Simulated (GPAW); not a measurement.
# Cost against accuracy in the optics of KBr

Aim: to see which settings the spectrum of KBr depends on, and what each costs.

Method: DFT, PBE, plane-wave PAW (GPAW data sets), scalar-relativistic, RPA, optical limit, in GPAW 26.7.0.

## 1. Starting point

It takes space group Fm-3m (No. 225, cubic). The conventional cell has a = 6.600 Å, b = 6.600 Å, c = 6.600 Å, α = 90.00°, β = 90.00°, γ = 90.00°. Nearest to Br lie 6 K at 3.30 Å. K has 6 Br at 3.30 Å nearest. Farther neighbours and most contacts between anions are not listed.

As a file:

```xyz
2
Lattice="0.0000 3.3000 3.3000 3.3000 0.0000 3.3000 3.3000 3.3000 0.0000" Properties=species:S:1:pos:R:3 pbc="T T T"
Br    3.3000    3.3000    3.3000
K     0.0000    0.0000    0.0000
```

## 2. Bands for the response

At the fixed density, many empty bands are solved on the mesh of the response, since the spectrum sums over them.

This step: DFT, PBE, plane-wave PAW (GPAW data sets), scalar-relativistic, bands at fixed density (GPAW 26.7.0).

Input file nscf.py:

```python
from ase.dft.bandgap import bandgap
from gpaw import GPAW, FermiDirac

calc = GPAW('gs.gpw').fixed_density(kpts={'size': (9, 9, 9), 'gamma': True}, nbands=67, convergence={'bands': 61},
                                    occupations=FermiDirac(0.001), txt='nscf.txt')
print('gap (eV)', bandgap(calc, output=None)[0])
print('direct gap (eV)', bandgap(calc, direct=True, output=None)[0])
print('top band over the Fermi level (eV)', min(calc.get_eigenvalues(kpt=k)[60] for k in range(len(calc.get_ibz_k_points()))) - calc.get_fermi_level())
calc.write('full.gpw', mode='all')
```

The run is started by

```console
$ OMP_NUM_THREADS=1 python nscf.py
```

Numbers of over 12 decimals in the logs are rounded to 6 here.

Log:

```text
Diagonalizing LCAO Hamiltonian
Converting LCAO to pw mode
convergence criteria:
- Maximum integral of absolute [eigenst]ate change: 4e-08 eV^2 / valence electron
maximum number of iterations: 150

SCF iterations
|iter     |      energy | eigst |  dens |
|iter:   1||             | +4.05 |       |
|iter:   2||             | +2.78 |       |
|iter:   3||             | +1.54 |       |
[...]
|iter:  15||             | -6.95 |       |
|iter:  16||             | -7.23 |       |
|iter:  17||             | -7.49c|       |
SCF steps: 17
  __  _  _
 | _ |_)|_||  |
 |__||  | ||/\| - 26.7.0

Versions:
  Python: 3.12.14
  ASE:    3.29.0
  Numpy:  2.5.5
  Scipy:  1.18.1
  Libxc:  7.0.0

Input parameters:
  mode=PW(ecut=500.0),
  convergence={'bands': 61},
  gpts=array([25, 25, 25]),
  kpts=MonkhorstPack(size=(9, 9, 9), gamma=True),
  maxiter=150,
  nbands=67,
  occupations=Occupations(name='fermi-dirac', width=0.001, fixmagmom=False),
  parallel={},
  xc=XC(name='PBE')

--- standard output ---
gap (eV) 4.441543
direct gap (eV) 4.441543
top band over the Fermi level (eV) 37.913330
```

Elapsed: 1.9 min, on 1 thread of Arm Neoverse V1, shared host; peak memory 0.23 GiB.

Numbers from this step:

```
gap on the k-mesh      : 4.442 eV
direct gap on the mesh : 4.442 eV
```

## 3. Dielectric function, RPA

Local fields let the induced charge screen the field inside the cell, which as a rule lowers ε, most along directions where the density is uneven.

This step: DFT, PBE, plane-wave PAW (GPAW data sets), scalar-relativistic, RPA, optical limit (GPAW 26.7.0).

Input file df.py:

```python
from gpaw.response.df import DielectricFunction

df = DielectricFunction('full.gpw', frequencies={'type': 'nonlinear', 'domega0': 0.03, 'omega2': 8},
                        ecut=50,
                        eta=0.15,
                        nbands=61,
                        txt='df.txt')
for direction in ['x']:
    df.get_dielectric_function(xc='RPA', direction=direction, filename=f'df_{direction}.csv')
```

The run is started by

```console
$ OMP_NUM_THREADS=1 python df.py
```

Log:

```text
Using integrator: PointIntegrator
NonLinearFrequencyDescriptor(from 0.000 to 73.623 eV, 511 points)
Nonperiodic BCs:  [False False False]
Using integrator: PointIntegrator
NonLinearFrequencyDescriptor(from 0.000 to 73.623 eV, 511 points)
Nonperiodic BCs:  [False False False]

Calculating chi0 body with:
    Ground state adapter containing:
    Number of spins: 1
    Number of kpoints: 729
    Number of irreducible kpoints: 35
    Number of completely occupied states: 8
    Number of partially occupied states: 8

    Linear response parametrization:
    q_c: [0.0, 0.0, 0.0]
[...]
Calculating chi0 optical extensions with:
    Ground state adapter containing:
    Number of spins: 1
    Number of kpoints: 729
    Number of irreducible kpoints: 35
    Number of completely occupied states: 8
    Number of partially occupied states: 8

    Linear response parametrization:
    Number of frequency points: 511
    Planewave cutoff: 50.0
    Number of bands: 61
    Number of planewaves: 59
    Broadening (eta): 0.15
Integrating chi0 head and wings.

Symmetries of q_c:
    Direct symmetries (Uq -> q): 48
    Indirect symmetries (TUq -> q): 0
In total 48 allowed symmetries.

35 groups of equivalent kpoints. 95.198903% reduction.

Integral kind: spectral function wings
```

The job ended after 14 s (1 thread; peak memory 0.28 GiB).

Read-outs, printed or worked out from the files:

* electronic dielectric constant ε∞, mean over x, y and z (by symmetry where fewer were run): 2.359
* main peak of Im epsilon, first axis: 6.952 eV

Values under the direct gap are tails of Lorentzian lines. Table of Im ε, E ∥ x by photon energy; read off at these points:

```csv
photon energy (eV),"Im ε, E ∥ x"
0.00,0
0.50,0.00272
1.00,0.00561
1.50,0.00889
2.00,0.0128
2.50,0.0180
3.00,0.0254
3.50,0.0376
4.00,0.0654
4.50,0.202
5.00,0.488
5.50,0.899
5.56,0.939
6.00,0.848
6.50,1.67
6.93,2.74
7.00,2.72
7.50,2.61
8.00,1.81
8.50,1.31
9.00,1.57
9.50,2.30
10.00,2.55
10.50,2.31
11.00,1.77
11.50,1.05
12.00,0.886
12.50,0.904
13.00,0.578
13.50,0.309
```

## 4. Scissors of 0.4 eV

The gap is opened by hand; the transitions move up and the static response falls.

df.py: that of step 3 with these lines changed.

```diff
@@ -6,2 +6,3 @@
                         nbands=61,
+                        eshift=0.4,
                         txt='df.txt')
```

The run is started by

```console
$ OMP_NUM_THREADS=1 python df.py
```

Log:

```text
Using integrator: PointIntegrator
NonLinearFrequencyDescriptor(from 0.000 to 73.623 eV, 511 points)
Nonperiodic BCs:  [False False False]
Using integrator: PointIntegrator
NonLinearFrequencyDescriptor(from 0.000 to 73.623 eV, 511 points)
Nonperiodic BCs:  [False False False]

Calculating chi0 body with:
    Ground state adapter containing:
    Number of spins: 1
    Number of kpoints: 729
    Number of irreducible kpoints: 35
    Number of completely occupied states: 8
    Number of partially occupied states: 8

    Linear response parametrization:
    q_c: [0.0, 0.0, 0.0]
[...]
Calculating chi0 optical extensions with:
    Ground state adapter containing:
    Number of spins: 1
    Number of kpoints: 729
    Number of irreducible kpoints: 35
    Number of completely occupied states: 8
    Number of partially occupied states: 8

    Linear response parametrization:
    Number of frequency points: 511
    Planewave cutoff: 50.0
    Number of bands: 61
    Number of planewaves: 59
    Broadening (eta): 0.15
Integrating chi0 head and wings.

Symmetries of q_c:
    Direct symmetries (Uq -> q): 48
    Indirect symmetries (TUq -> q): 0
In total 48 allowed symmetries.

35 groups of equivalent kpoints. 95.198903% reduction.

Integral kind: spectral function wings
```

Run time: 13 s. Hardware: 1 thread; peak memory 0.28 GiB.

Numbers from this step:

| Property | Result |
| --- | --- |
| electronic dielectric constant ε∞, mean over x, y and z (by symmetry where fewer were run) | 2.308 |
| main peak of Im epsilon, first axis | 7.352 eV |

The runs together. The Im ε by photon energy; read off at these points:

```csv
photon energy (eV),base run,scissors of 0.4 eV
0.000,0,0
0.250,0.00135,0.00115
0.500,0.00272,0.00232
0.750,0.00413,0.00352
1.000,0.00561,0.00477
1.250,0.00718,0.00608
1.500,0.00889,0.00749
1.750,0.0108,0.00902
2.000,0.0128,0.0107
2.250,0.0152,0.0126
2.500,0.0180,0.0147
2.750,0.0213,0.0172
3.000,0.0254,0.0201
3.250,0.0306,0.0236
3.500,0.0376,0.0281
3.750,0.0479,0.0339
4.000,0.0654,0.0419
4.250,0.107,0.0543
4.500,0.202,0.0777
4.750,0.460,0.145
5.000,0.488,0.255
5.250,0.579,0.571
5.500,0.899,0.454
5.565,0.941,0.482
5.750,0.720,0.683
6.000,0.848,0.910
6.250,1.41,0.699
6.500,1.67,1.16
6.750,1.93,1.55
6.930,2.74,1.63
7.000,2.72,1.56
7.250,2.72,2.50
7.323,2.71,2.74
7.500,2.61,2.71
7.750,2.10,2.71
8.000,1.81,2.45
8.250,1.54,1.96
8.500,1.31,1.75
8.750,1.26,1.44
9.000,1.57,1.23
9.250,1.91,1.37
9.500,2.30,1.73
9.750,2.25,2.06
9.957,2.57,2.33
10.000,2.55,2.31
10.250,2.25,2.40
10.376,2.35,2.58
10.500,2.31,2.43
10.750,2.03,2.32
11.000,1.77,2.14
11.250,1.18,2.10
11.500,1.05,1.42
11.750,0.878,1.18
12.000,0.886,0.962
12.250,0.894,0.864
12.500,0.904,0.885
12.750,0.714,0.907
13.000,0.578,0.844
13.250,0.437,0.663
13.500,0.309,0.527
13.750,0.192,0.403
```

ε∞ goes from 2.36 to 2.31 and the main peak goes from 6.95 to 7.35 eV, at about the same cost with the bands' step included (this step alone took 13 s, against 14 s).

## 5. Scissors of 0.8 eV

df.py: that of step 4 with these lines changed.

```diff
@@ -6,3 +6,3 @@
                         nbands=61,
-                        eshift=0.4,
+                        eshift=0.8,
                         txt='df.txt')
```

The run is started by

```console
$ OMP_NUM_THREADS=1 python df.py
```

Log:

```text
Using integrator: PointIntegrator
NonLinearFrequencyDescriptor(from 0.000 to 73.623 eV, 511 points)
Nonperiodic BCs:  [False False False]
Using integrator: PointIntegrator
NonLinearFrequencyDescriptor(from 0.000 to 73.623 eV, 511 points)
Nonperiodic BCs:  [False False False]

Calculating chi0 body with:
    Ground state adapter containing:
    Number of spins: 1
    Number of kpoints: 729
    Number of irreducible kpoints: 35
    Number of completely occupied states: 8
    Number of partially occupied states: 8

    Linear response parametrization:
    q_c: [0.0, 0.0, 0.0]
[...]
Calculating chi0 optical extensions with:
    Ground state adapter containing:
    Number of spins: 1
    Number of kpoints: 729
    Number of irreducible kpoints: 35
    Number of completely occupied states: 8
    Number of partially occupied states: 8

    Linear response parametrization:
    Number of frequency points: 511
    Planewave cutoff: 50.0
    Number of bands: 61
    Number of planewaves: 59
    Broadening (eta): 0.15
Integrating chi0 head and wings.

Symmetries of q_c:
    Direct symmetries (Uq -> q): 48
    Indirect symmetries (TUq -> q): 0
In total 48 allowed symmetries.

35 groups of equivalent kpoints. 95.198903% reduction.

Integral kind: spectral function wings
```

Wall time 14 s (1 thread); peak memory 0.28 GiB.

This step gave:

| Property | Result |
| --- | --- |
| electronic dielectric constant ε∞, mean over x, y and z (by symmetry where fewer were run) | 2.262 |
| main peak of Im epsilon, first axis | 7.754 eV |

The runs together. Table of Im ε by photon energy; read off at these points:

```csv
photon energy (eV),base run,scissors of 0.8 eV
0.00,0,0
0.50,0.00272,0.00200
1.00,0.00561,0.00410
1.50,0.00889,0.00640
2.00,0.0128,0.00905
2.50,0.0180,0.0123
3.00,0.0254,0.0164
3.50,0.0376,0.0221
4.00,0.0654,0.0308
4.50,0.202,0.0467
5.00,0.488,0.0961
5.50,0.899,0.378
5.56,0.939,0.478
6.00,0.848,0.522
6.50,1.67,0.774
6.93,2.74,1.26
7.00,2.72,1.38
7.50,2.61,1.70
7.73,2.14,2.75
8.00,1.81,2.72
8.50,1.31,2.22
9.00,1.57,1.62
9.50,2.30,1.24
10.00,2.55,1.86
10.50,2.31,2.27
10.81,2.07,2.57
11.00,1.77,2.29
11.50,1.05,2.04
12.00,0.886,1.24
12.50,0.904,0.908
13.00,0.578,0.896
13.50,0.309,0.760
```

ε∞ goes from 2.36 to 2.26 and the main peak goes from 6.95 to 7.75 eV, at about the same cost with the bands' step included (this step alone took 14 s, against 14 s).

## 6. Scissors of 1.2 eV

A scissors shift moves all empty bands up rigidly, as a cheap stand-in for the quasiparticle correction.

df.py: that of step 5 with these lines changed.

```diff
@@ -6,3 +6,3 @@
                         nbands=61,
-                        eshift=0.8,
+                        eshift=1.2,
                         txt='df.txt')
```

The run is started by

```console
$ OMP_NUM_THREADS=1 python df.py
```

Log:

```text
Using integrator: PointIntegrator
NonLinearFrequencyDescriptor(from 0.000 to 73.623 eV, 511 points)
Nonperiodic BCs:  [False False False]
Using integrator: PointIntegrator
NonLinearFrequencyDescriptor(from 0.000 to 73.623 eV, 511 points)
Nonperiodic BCs:  [False False False]

Calculating chi0 body with:
    Ground state adapter containing:
    Number of spins: 1
    Number of kpoints: 729
    Number of irreducible kpoints: 35
    Number of completely occupied states: 8
    Number of partially occupied states: 8

    Linear response parametrization:
    q_c: [0.0, 0.0, 0.0]
[...]
Calculating chi0 optical extensions with:
    Ground state adapter containing:
    Number of spins: 1
    Number of kpoints: 729
    Number of irreducible kpoints: 35
    Number of completely occupied states: 8
    Number of partially occupied states: 8

    Linear response parametrization:
    Number of frequency points: 511
    Planewave cutoff: 50.0
    Number of bands: 61
    Number of planewaves: 59
    Broadening (eta): 0.15
Integrating chi0 head and wings.

Symmetries of q_c:
    Direct symmetries (Uq -> q): 48
    Indirect symmetries (TUq -> q): 0
In total 48 allowed symmetries.

35 groups of equivalent kpoints. 95.198903% reduction.

Integral kind: spectral function wings
```

Wall time 13 s (1 thread); peak memory 0.28 GiB.

Read-outs, printed or worked out from the files:

```
electronic dielectric constant ε∞, mean over x, y and z (by symmetry where fewer were run) : 2.219
main peak of Im epsilon, first axis                                                        : 8.162 eV
```

The runs together. The Im ε by photon energy; read off at these points:

```csv
photon energy (eV),base run,scissors of 1.2 eV
0.00,0,0
0.50,0.00272,0.00174
1.00,0.00561,0.00355
1.50,0.00889,0.00552
2.00,0.0128,0.00775
2.50,0.0180,0.0104
3.00,0.0254,0.0137
3.50,0.0376,0.0180
4.00,0.0654,0.0241
4.50,0.202,0.0337
5.00,0.488,0.0523
5.50,0.899,0.126
5.56,0.939,0.151
6.00,0.848,0.533
6.50,1.67,0.641
6.93,2.74,0.738
7.00,2.72,0.701
7.50,2.61,1.47
8.00,1.81,2.23
8.15,1.69,2.76
8.50,1.31,2.73
9.00,1.57,2.03
9.50,2.30,1.49
10.00,2.55,1.32
10.50,2.31,1.99
11.00,1.77,2.33
11.18,1.24,2.59
11.50,1.05,2.29
12.00,0.886,2.08
12.50,0.904,1.20
13.00,0.578,0.877
13.50,0.309,0.911
```

ε∞ goes from 2.36 to 2.22 and the main peak goes from 6.95 to 8.16 eV, at about the same cost with the bands' step included (this step alone took 13 s, against 14 s).

## 7. Scissors of 1.6 eV

df.py: that of step 6 with these lines changed.

```diff
@@ -6,3 +6,3 @@
                         nbands=61,
-                        eshift=1.2,
+                        eshift=1.6,
                         txt='df.txt')
```

The run is started by

```console
$ OMP_NUM_THREADS=1 python df.py
```

Log:

```text
Using integrator: PointIntegrator
NonLinearFrequencyDescriptor(from 0.000 to 73.623 eV, 511 points)
Nonperiodic BCs:  [False False False]
Using integrator: PointIntegrator
NonLinearFrequencyDescriptor(from 0.000 to 73.623 eV, 511 points)
Nonperiodic BCs:  [False False False]

Calculating chi0 body with:
    Ground state adapter containing:
    Number of spins: 1
    Number of kpoints: 729
    Number of irreducible kpoints: 35
    Number of completely occupied states: 8
    Number of partially occupied states: 8

    Linear response parametrization:
    q_c: [0.0, 0.0, 0.0]
[...]
Calculating chi0 optical extensions with:
    Ground state adapter containing:
    Number of spins: 1
    Number of kpoints: 729
    Number of irreducible kpoints: 35
    Number of completely occupied states: 8
    Number of partially occupied states: 8

    Linear response parametrization:
    Number of frequency points: 511
    Planewave cutoff: 50.0
    Number of bands: 61
    Number of planewaves: 59
    Broadening (eta): 0.15
Integrating chi0 head and wings.

Symmetries of q_c:
    Direct symmetries (Uq -> q): 48
    Indirect symmetries (TUq -> q): 0
In total 48 allowed symmetries.

35 groups of equivalent kpoints. 95.198903% reduction.

Integral kind: spectral function wings
```

Elapsed: 13 s, on 1 thread; peak memory 0.28 GiB.

This step gave:

| Property | Result |
| --- | --- |
| electronic dielectric constant ε∞, mean over x, y and z (by symmetry where fewer were run) | 2.180 |
| main peak of Im epsilon, first axis | 8.572 eV |

The runs together. Im ε against photon energy; read off at these points:

```csv
photon energy (eV),base run,scissors of 1.6 eV
0.00,0,0
0.50,0.00272,0.00153
1.00,0.00561,0.00311
1.50,0.00889,0.00481
2.00,0.0128,0.00672
2.50,0.0180,0.00893
3.00,0.0254,0.0116
3.50,0.0376,0.0150
4.00,0.0654,0.0195
4.50,0.202,0.0261
5.00,0.488,0.0368
5.50,0.899,0.0592
5.56,0.939,0.0639
6.00,0.848,0.169
6.50,1.67,0.571
6.93,2.74,0.669
7.00,2.72,0.743
7.50,2.61,0.717
8.00,1.81,1.64
8.50,1.31,2.68
8.58,1.23,2.75
9.00,1.57,2.70
9.50,2.30,1.91
10.00,2.55,1.41
10.50,2.31,1.44
11.00,1.77,2.17
11.50,1.05,2.50
12.00,0.886,2.39
12.50,0.904,2.09
13.00,0.578,1.18
13.50,0.309,0.887
```

ε∞ goes from 2.36 to 2.18 and the main peak goes from 6.95 to 8.57 eV, at about the same cost with the bands' step included (this step alone took 13 s, against 14 s).

## 8. Scissors of 2 eV

df.py: that of step 7 with these lines changed.

```diff
@@ -6,3 +6,3 @@
                         nbands=61,
-                        eshift=1.6,
+                        eshift=2.0,
                         txt='df.txt')
```

The run is started by

```console
$ OMP_NUM_THREADS=1 python df.py
```

Log:

```text
Using integrator: PointIntegrator
NonLinearFrequencyDescriptor(from 0.000 to 73.623 eV, 511 points)
Nonperiodic BCs:  [False False False]
Using integrator: PointIntegrator
NonLinearFrequencyDescriptor(from 0.000 to 73.623 eV, 511 points)
Nonperiodic BCs:  [False False False]

Calculating chi0 body with:
    Ground state adapter containing:
    Number of spins: 1
    Number of kpoints: 729
    Number of irreducible kpoints: 35
    Number of completely occupied states: 8
    Number of partially occupied states: 8

    Linear response parametrization:
    q_c: [0.0, 0.0, 0.0]
[...]
Calculating chi0 optical extensions with:
    Ground state adapter containing:
    Number of spins: 1
    Number of kpoints: 729
    Number of irreducible kpoints: 35
    Number of completely occupied states: 8
    Number of partially occupied states: 8

    Linear response parametrization:
    Number of frequency points: 511
    Planewave cutoff: 50.0
    Number of bands: 61
    Number of planewaves: 59
    Broadening (eta): 0.15
Integrating chi0 head and wings.

Symmetries of q_c:
    Direct symmetries (Uq -> q): 48
    Indirect symmetries (TUq -> q): 0
In total 48 allowed symmetries.

35 groups of equivalent kpoints. 95.198903% reduction.

Integral kind: spectral function wings
```

The job ended after 13 s (1 thread; peak memory 0.28 GiB).

Read-outs, printed or worked out from the files:

| Property | Result |
| --- | --- |
| electronic dielectric constant ε∞, mean over x, y and z (by symmetry where fewer were run) | 2.143 |
| main peak of Im epsilon, first axis | 8.969 eV |

The runs together. The Im ε by photon energy; read off at these points:

```csv
photon energy (eV),base run,scissors of 2 eV
0.000,0,0
0.250,0.00135,6.7e-4
0.500,0.00272,0.00135
0.750,0.00413,0.00203
1.000,0.00561,0.00274
1.250,0.00718,0.00347
1.500,0.00889,0.00422
1.750,0.0108,0.00502
2.000,0.0128,0.00587
2.250,0.0152,0.00677
2.500,0.0180,0.00775
2.750,0.0213,0.00881
3.000,0.0254,0.00997
3.250,0.0306,0.0113
3.500,0.0376,0.0127
3.750,0.0479,0.0144
4.000,0.0654,0.0162
4.250,0.107,0.0184
4.500,0.202,0.0211
4.750,0.460,0.0242
5.000,0.488,0.0282
5.250,0.579,0.0333
5.500,0.899,0.0402
5.565,0.941,0.0424
5.750,0.720,0.0504
6.000,0.848,0.0679
6.250,1.41,0.110
6.500,1.67,0.206
6.750,1.93,0.461
6.930,2.74,0.555
7.000,2.72,0.494
7.250,2.72,0.584
7.500,2.61,0.899
7.750,2.10,0.730
8.000,1.81,0.862
8.250,1.54,1.42
8.500,1.31,1.67
8.750,1.26,1.95
8.959,1.50,2.77
9.000,1.57,2.74
9.250,1.91,2.74
9.500,2.30,2.62
9.750,2.25,2.12
9.957,2.57,1.86
10.000,2.55,1.83
10.250,2.25,1.56
10.500,2.31,1.32
10.750,2.03,1.28
11.000,1.77,1.58
11.250,1.18,1.92
11.500,1.05,2.32
11.750,0.878,2.28
11.944,0.880,2.58
12.000,0.886,2.58
12.250,0.894,2.29
12.500,0.904,2.35
12.750,0.714,2.07
13.000,0.578,1.83
13.250,0.437,1.22
13.500,0.309,1.08
13.750,0.192,0.900
```

ε∞ goes from 2.36 to 2.14 and the main peak goes from 6.95 to 8.97 eV, at about the same cost with the bands' step included (this step alone took 13 s, against 14 s).

The most distinct maxima of the Im ε (base run) lie at 6.93 and 9.96 eV, the highest at 6.93 eV. 

## 9. Cost and result

Times include the step that made the bands; memory is that of the last step alone.

Times are for 1 thread of Arm Neoverse V1, shared host. The runs compared:

```csv
no.,run,"main peak of Im epsilon, first axis (eV)","electronic dielectric constant ε∞, mean over x, y and z (by symmetry where fewer were run)",time,memory (GiB)
1,"dielectric function, RPA",6.952,2.359,2.2 min,0.28
2,scissors of 0.4 eV,7.352,2.308,2.2 min,0.28
3,scissors of 0.8 eV,7.754,2.262,2.2 min,0.28
4,scissors of 1.2 eV,8.162,2.219,2.1 min,0.28
5,scissors of 1.6 eV,8.572,2.180,2.1 min,0.28
6,scissors of 2 eV,8.969,2.143,2.1 min,0.28
```

## 10. Summary of results

- electronic dielectric constant ε∞, mean over x, y and z (by symmetry where fewer were run) (RPA): 2.36
- main peak of Im epsilon, first axis: 6.95 eV

ε∞ moves most in “scissors of 2 eV” (-9 %), “scissors of 1.6 eV” (-8 %) and “scissors of 1.2 eV” (-6 %). On the mesh the gap is 4.44 eV and the least direct gap 4.44 eV. Excitons and phonon-assisted transitions are missing; PBE gaps are as a rule too small, which pulls the onset down and ε∞ up. The sum runs over mesh points, so small or evenly spaced maxima can still be ripples of the mesh.

[Machine, clock and banner lines and Python warnings are left out of the logs.]

[Logs are printed without paths, hosts, clocks, repeated set-up lines and the standing remarks that a program may print on its own settings, such as how far it seeks lower states.]

[Hosts, paths, dates, database ids (printed as entryN), source tags and the programs' standing remarks are cut or masked in the printed files.]
